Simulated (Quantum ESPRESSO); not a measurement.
Consider TlBr, space group Fm-3m.

Symmetry: Fm-3m, No. 225, cubic system. The conventional cell has a = 6.417 Å, b = 6.417 Å, c = 6.417 Å, α = 90.00°, β = 90.00°, γ = 90.00°. Tl has 6 Br at 3.21 Å nearest. Nearest to Br lie 6 Tl at 3.21 Å. Farther neighbours and most contacts between anions are not listed.

```
Tl Br
1.0
     0.00000    3.20872    3.20872
     3.20872    0.00000    3.20872
     3.20872    3.20872    0.00000
Tl Br
1 1
Direct
  0.00000 0.00000 0.00000
  0.50000 0.50000 0.50000
```

Computed with Quantum ESPRESSO 7.5: DFT LDA, scalar-relativistic, plane waves, PseudoDojo norm-conserving pseudopotentials. Run with cutoff 62 Ry, 6×6×6 k-mesh, fixed occupations, acoustic sum rule “simple”. Semilocal functionals usually give gaps that are too small, and light masses that are too light along with them. Spin–orbit coupling is left out, which can shift and split bands of the heavier elements.

Unit eigenvectors of the mass-weighted matrix after the sum rule; no LO-TO term.

Predict the vibrational modes at Γ.

2 atoms give 6 modes, of which three are translations at zero and 3 are optical. In the optical mode the centre of mass rests, so Br takes the share M(Tl)/(M(Br) + M(Tl)) = 72 % of the kinetic energy. The highest mode in this list at Γ lies at 67.8 cm⁻¹.

The modes at Γ (shares of kinetic energy by element, %):

| mode | frequency (cm⁻¹) | symmetry | Tl % | Br % |
| --- | --- | --- | --- | --- |
| 1 | 0.0 | T_1u G_15 G_4- I | 72 | 28 |
| 2 | 0.0 | T_1u G_15 G_4- I | 72 | 28 |
| 3 | 0.0 | T_1u G_15 G_4- I | 72 | 28 |
| 4 | 67.8 | T_1u G_15 G_4- I | 28 | 72 |
| 5 | 67.8 | T_1u G_15 G_4- I | 28 | 72 |
| 6 | 67.8 | T_1u G_15 G_4- I | 28 | 72 |

Displacements in mode 5 (67.8 cm⁻¹), the largest set to 1:
```
Tl1  0.00  0.00 -0.39
Br2  0.00  0.00  1.00
```

Wall times in the study that this comes from, which may hold more runs than are used here (LDA, TlBr, 2 atoms, cutoff 62 Ry), on shared hosts:

| program | run | k-mesh | dense mesh | hardware | runs | wall time |
| --- | --- | --- | --- | --- | --- | --- |
| Quantum ESPRESSO's pw.x | SCF | 6×6×6 | – | 4 MPI ranks of Arm Neoverse V2 | 8 | 3.9 to 6.7 s each |
| Quantum ESPRESSO's pw.x | cell relaxation | 6×6×6 | – | 4 MPI ranks of Arm Neoverse V2 | 1 | 30 s |
| Quantum ESPRESSO's pw.x | states at fixed density | 18×18×18 | 18×18×18 | 4 MPI ranks of Arm Neoverse V2 | 1 | 31 s |
| Quantum ESPRESSO's pw.x | bands at fixed density | – | – | 4 MPI ranks of Arm Neoverse V2 | 8 | 1.7 to 17 s each |
| Quantum ESPRESSO's ph.x | phonons by linear response | 6×6×6 | – | 4 MPI ranks of Arm Neoverse V2 | 1 | 76 s |
| Quantum ESPRESSO's dynmat.x | zone-centre modes, IR and Raman | 6×6×6 | – | 1 thread of Arm Neoverse V2 | 2 | 0.47 s each |

Each time is that of one step. Some steps read the files of earlier runs, which need not all be listed here.

[Launcher and loader lines and one remark on files are left out of these logs.]

[Logs are printed without paths, hosts, clocks, repeated set-up lines and the standing remarks that a program may print on its own settings, such as how far it seeks lower states.]

[Hosts, paths, dates, database ids (printed as entryN), source tags and the programs' standing remarks are cut or masked in the printed files.]
